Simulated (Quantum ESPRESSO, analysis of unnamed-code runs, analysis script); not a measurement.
**How much does a low cutoff cost Si_Al in AlN (P6_3mc)? (Quantum ESPRESSO)**

Aim: the levels and formation energies of Si_Al in AlN (P6_3mc), first at a low plane-wave cutoff, which gives cheap structures, then at a higher one. The model is a cell of 144 host atoms with 1 Al taken out and 1 Si put in.

Method: two cutoffs on one cell, in Quantum ESPRESSO 7.5.

### Step 1. The starting structure

The cell holds 144 atoms: 71 Al, 72 N and 1 Si. Cell: a = 10.791 Å, b = 10.791 Å, c = 14.967 Å, α = 90.0°, β = 90.0°, γ = 120.0°. It derives from AlN (space group P6_3mc). Nearest the centre at fractional (0.667, 0.500, 0.500): Si122 at 0.00 Å, N132 at 1.89 Å, N94 at 1.89 Å, N131 at 1.89 Å, N128 at 1.90 Å, Al114 at 3.08 Å, Al126 at 3.08 Å, Al76 at 3.08 Å.

Known beforehand: the electronic dielectric constant, (4.51, 4.51, 4.73) along x, y and z, and the static one, (8.19, 8.19, 9.69) along x, y and z, from a response run on this crystal (DFPT, PBEsol, ph.x of Quantum ESPRESSO) at that run's own cell.

The cell's shortest repeat is 10.8 Å.

### Step 2. The charge states at 27 Ry

Each charge needs its own total energy at its own relaxed structure. The first state starts from small random displacements of the atoms near the defect, and the others from the structure of a charge already relaxed. A uniform background keeps charged cells neutral.

Method: Quantum ESPRESSO plane-wave DFT, PBEsol, GBRV 1.5 PBEsol potentials. One state in full; the table below says how the others differ.

pw.in reads:

```
&CONTROL
  calculation = 'relax'
  prefix = 'pwscf'
  outdir = './tmp'
  pseudo_dir = './pseudo'
  tprnfor = .true.
  disk_io = 'low'
  nstep = 70
  forc_conv_thr = 0.0019
  etot_conv_thr = 0.0001
/
&SYSTEM
  ibrav = 0
  nat = 144
  ntyp = 3
  ecutwfc = 27
  ecutrho = 216
  nbnd = 292
  occupations = 'fixed'
  tot_charge = 1
  nosym = .true.
/
&ELECTRONS
  conv_thr = 1d-07
  electron_maxstep = 100
  mixing_beta = 0.5
/
&IONS
  ion_dynamics = 'bfgs'
/
ATOMIC_SPECIES
Al    26.9815 al_pbesol_v1.uspp.F.UPF
N     14.0070 n_pbesol_v1.2.uspp.F.UPF
Si    28.0850 si_pbesol_v1.uspp.F.UPF
CELL_PARAMETERS angstrom
   9.3449668902    5.3953192612    0.0000000000
  -9.3449670906    5.3953192630    0.0000000000
   0.0000000000    0.0000000000   14.9667485472
ATOMIC_POSITIONS crystal
Al     0.0000000000    0.1666666650    0.1663738426
Al     0.1666666666   -0.0000000016    0.1663738426
[... 73 atom lines left out ...]
Al     0.5040790121    0.3352466306    0.3352005449
[... 10 atom lines left out ...]
Al     0.8355985963    0.3364892578    0.5023589883
Al     0.5034169341    0.3346539108    0.6689293514
[... 5 atom lines left out ...]
N      0.4983052692    0.3302184269    0.4575783932
[... 18 atom lines left out ...]
Al     0.6621741824    0.6624962997    0.3342100889
Al     0.8287046799    0.4955399192    0.3323964232
[... 7 atom lines left out ...]
Si     0.6627974736    0.4990685794    0.5018983111
[... 2 atom lines left out ...]
Al     0.6624358246    0.6619371455    0.6655800735
Al     0.8342046085    0.5039699066    0.6642829816
[... 1 atom line left out ...]
N      0.6657535694    0.4964912236    0.6294075437
[... 2 atom lines left out ...]
N      0.6658500856    0.6704965621    0.4590423201
N      0.8348808022    0.4976641420    0.4625733264
[... 11 atom lines left out ...]
N      0.8333333333    0.5000000016    0.7936261574
K_POINTS crystal
1
0.25 0.25 0.25 1.0
```

pp_potential.in reads:

```
&INPUTPP
  prefix = 'pwscf'
  outdir = './tmp'
  filplot = 'potential.dat'
  plot_num = 11
/
&PLOT
  nfile = 1
  filepp(1) = 'potential.dat'
  iflag = 3
  output_format = 6
  fileout = 'potential.cube'
/
```

Started as:

```console
$ OMP_NUM_THREADS=1 mpirun -n 4 pw.x -in pw.in > pw.out
$ OMP_NUM_THREADS=1 mpirun -n 4 pp.x -in pp_potential.in > pp_potential.out
```

Output:

```text
[shortened: banners, details of potentials and solvers, and blank lines are left out]
     one sub-group per band group will be used
     scalapack distributed-memory algorithm (size of sub-group:  2*  2 procs)
     bravais-lattice index     =            0
     lattice parameter (alat)  =      20.3914  a.u.
     unit-cell volume          =   10184.7173 (a.u.)^3
     number of atoms/cell      =          144
     number of atomic types    =            3
     number of electrons       =       576.00
     number of Kohn-Sham states=          292
     kinetic-energy cutoff     =      27.0000  Ry
     charge density cutoff     =     216.0000  Ry
     scf convergence threshold =      1.0E-07
     mixing beta               =       0.5000
     number of iterations used =            8  plain     mixing
     energy convergence thresh.=      1.0E-04
     force convergence thresh. =      1.9E-03
     Exchange-correlation= SLA  PW   PSX  PSC
                           (   1   4  10   8   0   0   0)
[...]
total energy              =   -1944.17028238 Ry
     estimated scf accuracy    <          3.1E-09 Ry
     iteration #  7     ecut=    27.00 Ry     beta= 0.50
[...]
k = 0.0000 0.5000 0.1802 ( 24137 PWs)   bands (ev):
    -8.5445  -7.8947  -7.7541  -7.7223  -7.5584  -7.4911  -7.4562  -7.2526
[...]
highest occupied, lowest unoccupied level (ev):     6.8846   11.9550
!    total energy              =   -1944.17028238 Ry
     estimated scf accuracy    <          2.7E-10 Ry
[...]
convergence has been achieved in   7 iterations
     Forces acting on atoms (cartesian axes, Ry/au):
     atom    1 type  1   force =    -0.00013805   -0.00013531    0.00057765
[...]
Total force =     0.006695     Total SCF correction =     0.000034
[...]
bfgs converged in   8 scf cycles and   7 bfgs steps
[...]
End of BFGS Geometry Optimization
     Final energy             =   -1944.1702823825 Ry
[...]
ATOMIC_POSITIONS (crystal)
Al               0.0000188677        0.1666995310        0.1662161334
[...]
JOB DONE.
```

It took 18 min on 4 MPI ranks of Arm Neoverse V2, shared host; peak memory 3.2 GiB; 71 min of CPU time.

The runs, on 4 MPI ranks of Arm Neoverse V2, shared host:

```
charge  moment held (μB)                k-points  occupations    outcome  force calls  largest force component (eV/Å)    time
    +1           no spin  one point at (¼, ¼, ¼)        fixed  converged            8                           0.033  18 min
     0                 1  one point at (¼, ¼, ¼)        fixed  converged            4                           0.022  20 min
```

### Step 3. The charge states at 40 Ry

Each charge needs its own total energy at its own relaxed structure. These runs start from structures relaxed at a lower cutoff in the same cell. A uniform background keeps charged cells neutral.

Method: Quantum ESPRESSO plane-wave DFT, PBEsol, GBRV 1.5 PBEsol potentials. One state in full; the table below says how the others differ.

pw.in reads:

```
&CONTROL
  calculation = 'relax'
  prefix = 'pwscf'
  outdir = './tmp'
  pseudo_dir = './pseudo'
  tprnfor = .true.
  disk_io = 'low'
  nstep = 70
  forc_conv_thr = 0.00097
  etot_conv_thr = 0.0001
/
&SYSTEM
  ibrav = 0
  nat = 144
  ntyp = 3
  ecutwfc = 40
  ecutrho = 324
  nbnd = 292
  occupations = 'fixed'
  tot_charge = 1
  nosym = .true.
/
&ELECTRONS
  conv_thr = 1d-07
  electron_maxstep = 100
  mixing_beta = 0.5
/
&IONS
  ion_dynamics = 'bfgs'
/
ATOMIC_SPECIES
Al    26.9815 al_pbesol_v1.uspp.F.UPF
N     14.0070 n_pbesol_v1.2.uspp.F.UPF
Si    28.0850 si_pbesol_v1.uspp.F.UPF
CELL_PARAMETERS angstrom
   9.3449668904    5.3953192611    0.0000000000
  -9.3449670910    5.3953192630    0.0000000000
   0.0000000000    0.0000000000   14.9667485474
ATOMIC_POSITIONS crystal
Al     0.0000188677    0.1666995310    0.1662161334
Al     0.1666461952   -0.0000233203    0.1662144019
[... 73 atom lines left out ...]
Al     0.5010761020    0.3344378465    0.3318066622
[... 11 atom lines left out ...]
Al     0.4984713319    0.3317455861    0.6664425790
[... 5 atom lines left out ...]
N      0.5099666860    0.3433998287    0.4624143829
[... 18 atom lines left out ...]
Al     0.6663291830    0.6651807571    0.3317677119
Al     0.8317168654    0.4998427626    0.3318465588
[... 1 atom line left out ...]
N      0.6664384241    0.4998982648    0.2928769338
[... 5 atom lines left out ...]
Si     0.6663605759    0.4998806697    0.5005595131
[... 2 atom lines left out ...]
Al     0.6662722383    0.6678586532    0.6661394463
Al     0.8347773636    0.5002265479    0.6661511729
[... 1 atom line left out ...]
N      0.6664554790    0.4998391573    0.6199044791
[... 2 atom lines left out ...]
N      0.6662331206    0.6562495715    0.4623967315
N      0.8228250624    0.4999430050    0.4624959988
[... 11 atom lines left out ...]
N      0.8322952041    0.5001725676    0.7925429905
K_POINTS crystal
1
0.25 0.25 0.25 1.0
```

pp_potential.in is that of step 2.

Output:

```text
[shortened: banners, details of potentials and solvers, and blank lines are left out]
[banner, memory and clock lines left out]
     one sub-group per band group will be used
     bravais-lattice index     =            0
     lattice parameter (alat)  =      20.3914  a.u.
     unit-cell volume          =   10184.7173 (a.u.)^3
     number of atoms/cell      =          144
     number of atomic types    =            3
     number of electrons       =       576.00
     number of Kohn-Sham states=          292
     kinetic-energy cutoff     =      40.0000  Ry
     charge density cutoff     =     324.0000  Ry
     scf convergence threshold =      1.0E-07
     mixing beta               =       0.5000
     number of iterations used =            8  plain     mixing
     energy convergence thresh.=      1.0E-04
     force convergence thresh. =      9.7E-04
     Exchange-correlation= SLA  PW   PSX  PSC
                           (   1   4  10   8   0   0   0)
     nstep                     =           70
[...]
energy             new  =   -1945.4918742712 Ry
     new trust radius        =       0.0023681594 bohr
[...]
ATOMIC_POSITIONS (crystal)
Al               0.0000082764        0.1666967388        0.1662355590
[...]
Self-consistent Calculation
[...]
k = 0.0000 0.5000 0.1802 ( 43506 PWs)   bands (ev):
    -8.5182  -7.8680  -7.7270  -7.6951  -7.5306  -7.4624  -7.4281  -7.2236
[...]
highest occupied, lowest unoccupied level (ev):     6.8714   11.9691
!    total energy              =   -1945.49195376 Ry
[...]
convergence has been achieved in   6 iterations
     Forces acting on atoms (cartesian axes, Ry/au):
     atom    1 type  1   force =    -0.00002071   -0.00013843    0.00038196
[...]
Total force =     0.003460     Total SCF correction =     0.000036
[...]
bfgs converged in   3 scf cycles and   2 bfgs steps
[...]
End of BFGS Geometry Optimization
     Final energy             =   -1945.4919537609 Ry
[...]
ATOMIC_POSITIONS (crystal)
Al              -0.0000096734        0.1666878044        0.1662696723
```

Run time: 12 min. Hardware: 4 MPI ranks; peak memory 5.6 GiB; 47 min of CPU time.

The runs, on 4 MPI ranks of Arm Neoverse V2, shared host:

| charge | moment held (μB) | k-points | occupations | outcome | force calls | largest force component (eV/Å) | time |
| --- | --- | --- | --- | --- | --- | --- | --- |
| +1 | no spin | one point at (¼, ¼, ¼) | fixed | converged | 3 | 0.015 | 12 min |
| 0 | 1 | one point at (¼, ¼, ¼) | fixed | converged | 3 | 0.015 | 26 min |

### Step 4. Corrections

A charged cell interacts with its periodic copies and the background. The energy of a point charge, screened by the host's static dielectric constant, removes the leading part. The potential at far atoms (Gaussian weight of 0.7 Å), less the host's and less the model's, gives a shift, which enters times the charge. Each cutoff has its own host run, band edges and elemental references.

The cutoff of 27 Ry, by state, in eV:

```
charge  moment (μB)  energy over the host, electrons at the valence top  point-charge term  shift at far sites  its spread  correction
    +1            0                                             -41.100              0.200               0.009       0.010       0.209
     0            1                                             -36.177              0.000               0.080       0.025       0.000
```

The cutoff of 40 Ry, by state, in eV:

| charge | moment (μB) | energy over the host, electrons at the valence top | point-charge term | shift at far sites | its spread | correction |
| --- | --- | --- | --- | --- | --- | --- |
| +1 | 0 | -41.105 | 0.200 | 0.010 | 0.010 | 0.210 |
| 0 | 1 | -36.156 | 0.000 | 0.078 | 0.024 | 0.000 |

### Step 5. Side by side

Gap and levels in eV, each from its own valence top; in brackets without the correction:

```csv
cutoff,gap,(+1/0)
27 Ry,4.038,4.714 (4.923)
40 Ry,4.075,4.739 (4.950)
```

Formation energies in eV, Fermi level at the valence top, the exchanged atoms taken from or given to their elements:

```
charge   27 Ry   40 Ry  difference
    +1  -1.506  -1.509      -0.003
     0   3.208   3.230       0.022
```

### Step 6. What came out

| Property | Result |
| --- | --- |
| difference in the gap | 0.037 eV |
| largest difference in a level | 0.025 eV |
| largest difference in a formation energy | 0.022 eV |

In words: The corrected levels differ by at most 0.025 eV, the gaps by 0.037 eV and the formation energies by 0.022 eV. The cutoff of 27 Ry gives no stable level inside the gap between charges 0 and +1 (the lowest state changes at (+1/0) 4.71 eV), in a gap of 4.04 eV. The cutoff of 40 Ry gives no stable level inside the gap between charges 0 and +1 (the lowest state changes at (+1/0) 4.74 eV), in a gap of 4.08 eV. From the first structures the second relaxations gained at most 0.001 eV. The remarks that follow take the numbers of the cutoff of 40 Ry. Of the steps between neighbouring charges, (+1/0) (4.74 eV) lies outside the gap. Where such a step puts a carrier into a host band, it costs more at these k-points than at the band edge (no band-filling term is applied), and its value means little; where the carrier stays bound, the too small gap or a large relaxation puts the step outside. At charge 0 the farther half of the atoms holds 43 % of the site moments, so the unpaired carrier is spread over the cell. At charge 0 the highest filled level, taken at these k-points, reaches the height of the host's conduction bottom or passes it, so a bound state there is at best a resonance with the band. Under Al-rich conditions the lowest formation energy of the charges run is negative for Fermi levels from 0.00 to 1.51 eV. Under N-rich conditions the lowest formation energy of the charges run is negative for Fermi levels from 0.00 to 4.08 eV. The foreign element is taken from its own standard phase; compounds that it forms with the host's elements would lower its chemical potential, for oxides and fluorides by several eV, and raise these energies as much, so the negative values may come from the reference alone. Where the chemical potentials rest on the N2 molecule, as in the limit rich in that element, it is taken at 0 K, with no correction of the binding and no zero-point energy. Core time for the states listed: 2.5 h with the cutoff of 27 Ry, the first from displaced ideal sites and the others chained to it, 2.5 h with the cutoff of 40 Ry from relaxed ones, on shared hosts. Two cutoffs alone don't show that the higher one is converged. What this leaves open: one k-point off the zone centre stands for the whole zone; the host was not tested for a distortion of lower energy; PBEsol makes the gap too small and tends to spread out bound carriers.

[Logs are printed without paths, hosts, clocks, repeated set-up lines and the standing remarks that a program may print on its own settings, such as how far it seeks lower states.]

[Hosts, paths, dates, database ids (printed as entryN), source tags and the programs' standing remarks are cut or masked in the printed files.]

[Where a table of states has a column of steps, it counts the stored structures, which are thinned; the runs took as many ionic steps or more.]

[For some hosts the program warned that the k-mesh of the response run may be too coarse for force constants and the static dielectric constant; such warnings are not shown here.]
